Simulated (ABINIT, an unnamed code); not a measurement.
## AlP: heat capacity C_V against temperature, fitted and tested on a withheld row

The database entry behind the starting cell differs from later determinations by our own check (0.1 to 0.3 % short, probably kX units), so it need not match the best structure at ambient conditions.

System: AlP, 1 Al and 1 P in the cell, space group F-43m. Cell as run: a = 3.837, b = 3.837, c = 3.837 Å, angles 60.0, 60.0, 60.0°, 2 atoms.

Method: DFT LDA, scalar-relativistic, plane waves, PseudoDojo norm-conserving pseudopotentials (ABINIT 10.8.3). Settings shared by all rows: cutoff 18 Ha, 8×8×8 k-mesh, nonlocal form Legendre, fixed occupations, 4×4×4 q-mesh, DOS mesh 14×14×14. Electron-phonon coupling alone, on the mass shell and without the expansion of the lattice, changes the 1.42 eV Kohn-Sham gap of AlP (F-43m) by -71 meV at 0 K and by -129 meV at 300 K, in the last sum; the other sums gave -63, -63 and -66 meV at 0 K. These are harmonic frequencies at zero temperature: anharmonic shifts and linewidths and thermal expansion are left out. The cutoff lies under the value recommended for these files.

Harmonic thermodynamic functions per atom, summed over the density of states scaled to three modes an atom; melting is ignored.

Results; the value marked ? is withheld:

```tsv
temperature (K)	heat capacity C_V (J/mol-atom/K)
0	0.00
50	2.94
100	8.40
200	16.71
300	20.53
400	22.27
500	23.17
600	23.69
700	24.01
800	24.22
900	24.37
1000	?
```

What heat capacity C_V should the row at temperature = 1000 K hold? Fit a suitable law to the other rows.

**Law.** At high temperature the harmonic heat capacity approaches 3R as C_V = 3R (1 − Θ²/20T² + b/T⁴), a parabola in 1/T², with Θ the second-moment Debye temperature. Only rows above 0.85 × 3R are used. In symbols, C_V = c0 + c1 w + c2 w², w = 10⁴/T², with heat capacity C_V in J/mol-atom/K.

**Fit.** Least squares on 6 rows gives c0 = 24.9361, c1 = -46.7249 and c2 = 65.0272.

```tsv
temperature (K)	w	computed	fit	computed − fit
400	0.0625	22.27	22.270	0.000
500	0.04	23.17	23.171	-0.001
600	0.027778	23.69	23.688	0.002
700	0.020408	24.01	24.010	0.000
800	0.015625	24.22	24.222	-0.002
900	0.012346	24.37	24.369	0.001
```

The intercept, 24.94, stands against 3R = 24.94 J/(mol K). From the linear term, Θ = √(−20 × 10⁴ c1 / c0) = 612 K.

**Prediction.** At temperature = 1000 K, w = 0.01, so the law predicts 24.475 J/mol-atom/K. The computed value is 24.48 J/mol-atom/K, within one unit of its last digit of the prediction. The row lies beyond the fitted rows, so this is an extrapolation. The miss is of the size of the rounding of the printed values.

Wall times in the study that this comes from, which may hold more runs than are used here (ABINIT, LDA, AlP, 2 atoms, k-mesh 8×8×8, cutoff 18 Ha), on shared hosts:

| run | q-mesh | hardware | wall time |
| --- | --- | --- | --- |
| single point | – | 2 MPI ranks of Arm Neoverse N1 | 6.9 s |
| phonons by linear response | 4×4×4 | 2 MPI ranks of Arm Neoverse N1 | 31 min |
| phonon density of states | 4×4×4 | 1 thread of Arm Neoverse N1 | 3.3 s |

Each time is that of one step. Some steps read the files of earlier runs, which need not all be listed here.

[Host names and launcher messages were left out of these logs when they were recorded.]

[Logs are printed without paths, hosts, clocks, repeated set-up lines and the standing remarks that a program may print on its own settings, such as how far it seeks lower states.]

[Hosts, paths, dates, database ids (printed as entryN), source tags and the programs' standing remarks are cut or masked in the printed files.]
